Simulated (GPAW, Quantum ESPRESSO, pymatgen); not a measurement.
## Te2Au (Calaverite): is the PBEsol cell converged?

The experiment: a structure determination of Te2Au (Calaverite) (doi:10.1107/S0108768192007286, 1993; from the Crystallography Open Database) gives coordinates of symmetry C2/m and, in the standard setting, a = 7.1890 Å, b = 4.4070 Å, c = 5.0690 Å, β = 90.04°; the temperature isn't stated. Of 1 other database entry left by a screen for date, conditions and known doubts (one for each paper, copies merged, outliers from papers on other subjects dropped), 1 agrees within 0.3 % on the edges; its volume differs by +0.3 %. The database also has entries of this formula in P-3m1, Pc and Pma2, which weren't examined. The calculations give a static lattice, without the thermal and zero-point expansion that the measured cell holds, so a cell somewhat smaller than measured can be the better one. Entries of this compound describe a modulated structure, of which this cell is the average. Before PBEsol is judged against this, how far do numerical settings move its result?

Calculated with Quantum ESPRESSO 7.5; plane-wave DFT, scalar-relativistic, without spin-orbit coupling; levels PBEsol, program as each step says.

**1. The starting structure**

Symmetry: C2/m, No. 12, monoclinic system. The conventional cell has a = 7.189 Å, b = 4.407 Å, c = 5.069 Å, α = 90.00°, β = 90.04°, γ = 90.00°. Nearest to Te lie 3 Au at 2.67 to 2.97 Å. Nearest to Au lie 6 Te at 2.67 to 2.97 Å. Farther neighbours and most contacts between anions are not listed.

**2. PBEsol, the base run (Quantum ESPRESSO, GBRV 1.5 ultrasoft)**

PBEsol is the base level; it sets the cell against which the other runs are read. The cutoff is 544 eV.

The input, pw.in:

```
&control
  calculation = 'vc-relax'
  pseudo_dir = './'
  outdir = './tmp'
  disk_io = 'none'
  tstress = .true.
  tprnfor = .true.
  forc_conv_thr = 3.89e-04
  etot_conv_thr = 1.0e-4
  nstep = 60
/
&system
  ibrav = 0
  nat = 3
  ntyp = 2
  ecutwfc = 40
  ecutrho = 240
  occupations = 'smearing'
  smearing = 'fd'
  degauss = 0.00367
/
&electrons
  conv_thr = 1.5e-08
  mixing_beta = 0.4
  electron_maxstep = 120
/
&ions
/
&cell
  press_conv_thr = 0.15
/
ATOMIC_SPECIES
  Te 127.600 te_pbesol_v1.uspp.F.UPF
  Au 196.967 au_pbesol_v1.uspp.F.UPF
CELL_PARAMETERS angstrom
  3.59450000 -2.20350000 0.00000000
  3.59450000 2.20350000 0.00000000
  -0.00353883 0.00000000 5.06899876
ATOMIC_POSITIONS crystal
  Te 0.31160000 0.31160000 0.28780000
  Te 0.68840000 0.68840000 0.71220000
  Au 0.00000000 0.00000000 0.00000000
K_POINTS automatic
  9 9 7 0 0 0
```

Started as:

```console
$ OMP_NUM_THREADS=1 mpirun -n 4 pw.x -nk 4 -in pw.in > pw.x.log
```

The program printed:

```text
Program PWSCF v.7.5 starts

     This program is part of the open-source Quantum ESPRESSO suite
     for quantum simulation of materials; please cite
         "P. Giannozzi et al., J. Phys.:Condens. Matter 21 395502 (2009);
         "P. Giannozzi et al., J. Phys.:Condens. Matter 29 465901 (2017);
         "P. Giannozzi et al., J. Chem. Phys. 152 154105 (2020);
          URL
     in publications or presentations arising from this work. More details at

     Parallel version (MPI & OpenMP), running on       4 processor cores
     Number of MPI processes:                 4
     Threads/MPI process:                     1

     MPI processes distributed on     1 nodes
     178043 MiB available memory on the printing compute node when the environment starts

     Current dimensions of program PWSCF are:
     Max number of different atomic species (ntypx) = 10
     Max number of k-points (npk) =  40000
     Max angular momentum in pseudopotentials (lmaxx) =  4
     Message from routine setup:
     using ibrav=0 with symmetry is DISCOURAGED, use correct ibrav instead

     K-points division:     npool     =       4
     Subspace diagonalization in iterative solution of the eigenvalue problem:
     a serial algorithm will be used

     G-vector sticks info
     --------------------
     sticks:   dense  smooth     PW     G-vecs:    dense   smooth      PW
     Sum        1081     719    219                34023    18465    3191

     Using Slab Decomposition

     bravais-lattice index     =            0
     lattice parameter (alat)  =       7.9674  a.u.
     unit-cell volume          =     541.8765 (a.u.)^3
     number of atoms/cell      =            3
     number of atomic types    =            2
     number of electrons       =        23.00
     number of Kohn-Sham states=           16
     kinetic-energy cutoff     =      40.0000  Ry
     charge density cutoff     =     240.0000  Ry
     scf convergence threshold =      1.5E-08
     mixing beta               =       0.4000
     number of iterations used =            8  plain     mixing
     energy convergence thresh.=      1.0E-04
     force convergence thresh. =      3.9E-04
     press convergence thresh. =      1.5E-01
     Exchange-correlation= SLA  PW   PSX  PSC
                           (   1   4  10   8   0   0   0)
     nstep                     =           60

     celldm(1)=   7.967351  celldm(2)=   0.000000  celldm(3)=   0.000000
     celldm(4)=   0.000000  celldm(5)=   0.000000  celldm(6)=   0.000000

     crystal axes: (cart. coord. in units of alat)
               a(1) = (   0.852557  -0.522634   0.000000 )
               a(2) = (   0.852557   0.522634   0.000000 )
               a(3) = (  -0.000839   0.000000   1.202284 )

     reciprocal axes: (cart. coord. in units 2 pi/alat)
               b(1) = (  0.586471 -0.956692  0.000409 )
               b(2) = (  0.586471  0.956692  0.000409 )
               b(3) = ( -0.000000  0.000000  0.831750 )

     PseudoPot. # 1 for Te read from file:
     ./te_pbesol_v1.uspp.F.UPF
     Pseudo is Ultrasoft + core correction, Zval =  6.0
     Generated by new atomic code, or converted to UPF format
     Using radial grid of  891 points,  5 beta functions with:
                l(1) =   0
                l(2) =   0
                l(3) =   1
                l(4) =   1
                l(5) =   2
     Q(r) pseudized with  6 coefficients,  rinner =    1.800   1.800   1.800
                                                       1.800   1.800

     PseudoPot. # 2 for Au read from file:
     ./au_pbesol_v1.uspp.F.UPF
     Pseudo is Ultrasoft + core correction, Zval = 11.0
     Generated by new atomic code, or converted to UPF format
     Using radial grid of  985 points,  7 beta functions with:
                l(1) =   0
                l(2) =   0
                l(3) =   1
                l(4) =   1
                l(5) =   2
[...]
Q(r) pseudized with  6 coefficients,  rinner =    1.900   1.900   1.900
                                                       1.900   1.900   1.900
                                                       1.900

     atomic species   valence    mass     pseudopotential
     Te                6.00   127.60000     Te( 1.00)
     Au               11.00   196.96700     Au( 1.00)

      4 Sym. Ops., with inversion, found

   Cartesian axes

     site n.     atom                  positions (alat units)
         1        Te     tau(   1) = (   0.5310719   0.0000000   0.3460174  )
         2        Te     tau(   2) = (   1.1732026  -0.0000000   0.8562667  )
         3        Au     tau(   3) = (   0.0000000   0.0000000   0.0000000  )

     number of k points=   160  Fermi-Dirac smearing, width (Ry)=  0.0037
     [... k-point list left out ...]

     Dense  grid:    34023 G-vectors     FFT dimensions: (  40,  40,  48)

     Smooth grid:    18465 G-vectors     FFT dimensions: (  36,  36,  40)

     Estimated max dynamical RAM per process >     103.98 MB

     Estimated total dynamical RAM >     391.01 MB

     Check: negative core charge=   -0.000001

     Initial potential from superposition of free atoms

     starting charge      22.9995, renormalised to      23.0000
     Starting wfcs are   17 randomized atomic wfcs

[...]
b(2) = (  0.584804  1.013018  0.000125 )
               b(3) = ( -0.000372 -0.000000  0.830511 )

     PseudoPot. # 1 for Te read from file:
     ./te_pbesol_v1.uspp.F.UPF
     Pseudo is Ultrasoft + core correction, Zval =  6.0
     Generated by new atomic code, or converted to UPF format
     Using radial grid of  891 points,  5 beta functions with:
[...]
Q(r) pseudized with  6 coefficients,  rinner =    1.800   1.800   1.800
                                                       1.800   1.800

     PseudoPot. # 2 for Au read from file:
     ./au_pbesol_v1.uspp.F.UPF
     Pseudo is Ultrasoft + core correction, Zval = 11.0
     Generated by new atomic code, or converted to UPF format
     Using radial grid of  985 points,  7 beta functions with:
[...]
l(3) =   1
                l(4) =   1
                l(5) =   2
                l(6) =   2
                l(7) =   3
     Q(r) pseudized with  6 coefficients,  rinner =    1.900   1.900   1.900
                                                       1.900   1.900   1.900
                                                       1.900

     atomic species   valence    mass     pseudopotential
     Te                6.00   127.60000     Te( 1.00)
     Au               11.00   196.96700     Au( 1.00)

      4 Sym. Ops., with inversion, found

   Cartesian axes

     site n.     atom                  positions (alat units)
         1        Te     tau(   1) = (   0.5695764  -0.0000000   0.3501148  )
         2        Te     tau(   2) = (   1.1401413  -0.0000000   0.8547301  )
         3        Au     tau(   3) = (   0.0000000   0.0000000   0.0000000  )

     number of k points=   160  Fermi-Dirac smearing, width (Ry)=  0.0037
     [... k-point list left out ...]

     Dense  grid:    32357 G-vectors     FFT dimensions: (  40,  40,  48)

     Smooth grid:    17499 G-vectors     FFT dimensions: (  32,  32,  40)

     Estimated max dynamical RAM per process >     100.06 MB

     Estimated total dynamical RAM >     376.56 MB

     Check: negative core charge=   -0.000001

     Initial potential from superposition of free atoms

     starting charge      22.9995, renormalised to      23.0000
     Starting wfcs are   17 randomized atomic wfcs

[...]
per-process dynamical memory:    56.0 Mb

     Self-consistent Calculation

[...]
c_bands:  1 eigenvalues not converged
     c_bands:  1 eigenvalues not converged
     c_bands:  1 eigenvalues not converged
     c_bands:  1 eigenvalues not converged
     c_bands:  1 eigenvalues not converged
     c_bands:  1 eigenvalues not converged
     c_bands:  1 eigenvalues not converged
     c_bands:  1 eigenvalues not converged
     c_bands:  1 eigenvalues not converged
     c_bands:  1 eigenvalues not converged
[...]
c_bands:  1 eigenvalues not converged
     c_bands:  1 eigenvalues not converged
     c_bands:  1 eigenvalues not converged
     c_bands:  1 eigenvalues not converged
[...]
c_bands:  1 eigenvalues not converged
[...]
total energy              =    -167.63964387 Ry
[...]
iteration #  9     ecut=    40.00 Ry     beta= 0.40
     Davidson diagonalization with overlap
     ethr =  3.77E-09,  avg # of iterations =  2.0

     total cpu time spent up to now is      361.0 secs

     total energy              =    -167.63964409 Ry
     estimated scf accuracy    <       0.00000002 Ry

     iteration # 10     ecut=    40.00 Ry     beta= 0.40
     Davidson diagonalization with overlap
     ethr =  1.05E-10,  avg # of iterations =  4.4

     total cpu time spent up to now is      363.1 secs

     total energy              =    -167.63964410 Ry
     estimated scf accuracy    <       0.00000003 Ry

     iteration # 11     ecut=    40.00 Ry     beta= 0.40
     Davidson diagonalization with overlap
     ethr =  1.05E-10,  avg # of iterations =  2.1

     total cpu time spent up to now is      364.5 secs

     total energy              =    -167.63964410 Ry
     estimated scf accuracy    <          1.2E-09 Ry

     iteration # 12     ecut=    40.00 Ry     beta= 0.40
     Davidson diagonalization with overlap
     ethr =  5.20E-12,  avg # of iterations =  2.7

     total cpu time spent up to now is      366.3 secs

     total energy              =    -167.63964410 Ry
     estimated scf accuracy    <          1.8E-10 Ry

     iteration # 13     ecut=    40.00 Ry     beta= 0.40
     Davidson diagonalization with overlap
     ethr =  8.02E-13,  avg # of iterations =  2.5

     total cpu time spent up to now is      367.8 secs

     End of self-consistent calculation
     [... eigenvalues left out ...]
     the Fermi energy is     9.2840 ev

!    total energy              =    -167.63964410 Ry
     estimated scf accuracy    <          1.0E-11 Ry
     smearing contrib. (-TS)   =      -0.00082059 Ry
     internal energy E=F+TS    =    -167.63882352 Ry

     The total energy is F=E-TS. E is the sum of the following terms:
     one-electron contribution =      -4.40352050 Ry
     hartree contribution      =      20.19499252 Ry
     xc contribution           =     -90.66527976 Ry
     ewald contribution        =     -92.76501578 Ry

     convergence has been achieved in  13 iterations

     Forces acting on atoms (cartesian axes, Ry/au):

     atom    1 type  1   force =     0.00001504    0.00000000   -0.00013533
     atom    2 type  1   force =    -0.00001504   -0.00000000    0.00013533
     atom    3 type  2   force =     0.00000000    0.00000000    0.00000000

     Total force =     0.000193     Total SCF correction =     0.000005

     Computing stress (Cartesian axis) and pressure

          total   stress  (Ry/bohr**3)                   (kbar)     P=        0.03
  -0.00000013   0.00000000  -0.00000067           -0.02        0.00       -0.10
  -0.00000000   0.00000084  -0.00000000           -0.00        0.12       -0.00
  -0.00000067  -0.00000000  -0.00000009           -0.10       -0.00       -0.01

     Message from routine punch:
     Nothing written, as per user request (disk_io='none')

     [... timings left out ...]
=------------------------------------------------------------------------------=
   JOB DONE.
=------------------------------------------------------------------------------=
```

Run time: 6.2 min. Hardware: 4 MPI ranks of Arm Neoverse V2, shared host; peak memory 0.58 GiB.

Step by step:

| step | energy less that of the first step (eV) | largest force (eV/Å) | volume (Å³) |
| --- | --- | --- | --- |
| 1 | 0.0000 | 0.2773 | 80.30 |
| 2 | -0.0253 | 0.2563 | 79.50 |
| 3 | -0.0468 | 0.2414 | 78.66 |
| 4 | -0.0680 | 0.2253 | 77.45 |
| 5 | -0.0784 | 0.2040 | 76.19 |
| 6 | -0.0819 | 0.1872 | 76.17 |
| 7 | -0.0858 | 0.1676 | 76.20 |
| 8 | -0.0912 | 0.1371 | 76.24 |
| 9 | -0.0975 | 0.0929 | 76.30 |
| 10 | -0.1026 | 0.0394 | 76.36 |
| 11 | -0.1034 | 0.0228 | 76.36 |
| 12 | -0.1036 | 0.0179 | 76.32 |
| 13 | -0.1039 | 0.0173 | 76.24 |
| 14 | -0.1040 | 0.0190 | 76.16 |
| 15 | -0.1042 | 0.0188 | 76.09 |
| 16 | -0.1044 | 0.0145 | 76.06 |
| 17 | -0.1045 | 0.0091 | 76.08 |
| 18 | -0.1046 | 0.0077 | 76.13 |
| 19 | -0.1047 | 0.0062 | 76.16 |
| 20 | -0.1047 | 0.0034 | 76.16 |
| 21 | -0.1044 | 0.0035 | 76.16 |

| cell as run | before | after | change |
| --- | --- | --- | --- |
| a (Å) | 4.216 | 4.162 | -1.3 % |
| b (Å) | 4.216 | 4.162 | -1.3 % |
| c (Å) | 5.069 | 5.077 | +0.1 % |
| α (°) | 90.03 | 89.99 | -0.1 % |
| β (°) | 90.03 | 89.99 | -0.1 % |
| γ (°) | 63.02 | 59.99 | -4.8 % |
| volume (Å³/atom) | 26.77 | 25.39 | -5.1 % |

The atoms that moved most (Å, as changes of fractional coordinates times the final cell):

| atom | dx | dy | dz | length |
| --- | --- | --- | --- | --- |
| Te2 | -0.155 | 0.000 | -0.014 | 0.156 |
| Te1 | 0.155 | 0.000 | 0.014 | 0.156 |

The relaxed structure:

```
CELL_PARAMETERS angstrom
3.60475 -2.08098 0.00162
3.60475 2.08098 0.00162
-0.00108 0.00000 5.07656
ATOMIC_POSITIONS crystal
Te 0.33313 0.33313 0.29056
Te 0.66687 0.66687 0.70944
Au 0.00000 0.00000 0.00000
```

Quantum ESPRESSO ends a cell relaxation with one calculation on a basis chosen anew, whose energy isn't comparable with those of the walk. The program keeps the symmetry of the start, so no distortion to lower symmetry was tested.

Conventional cell: a = 7.2095 Å (+0.29 %), b = 4.1620 Å (-5.56 %), c = 5.0766 Å (+0.15 %), β = 89.99° (-0.05°); volume 25.388 Å³ an atom.

Within 0.03 Å the relaxed structure has a higher symmetry than the start, so the distortion of the measured structure is lost, and the errors compare two structures.

PBEsol: volume error -5.1 %.

[end of part 1 of 2]

[Logs are printed without paths, hosts, clocks, repeated set-up lines and the standing remarks that a program may print on its own settings, such as how far it seeks lower states.]

[Hosts, paths, dates, database ids (printed as entryN), source tags and the programs' standing remarks are cut or masked in the printed files.]

[Quantum ESPRESSO's closing line is left out.]
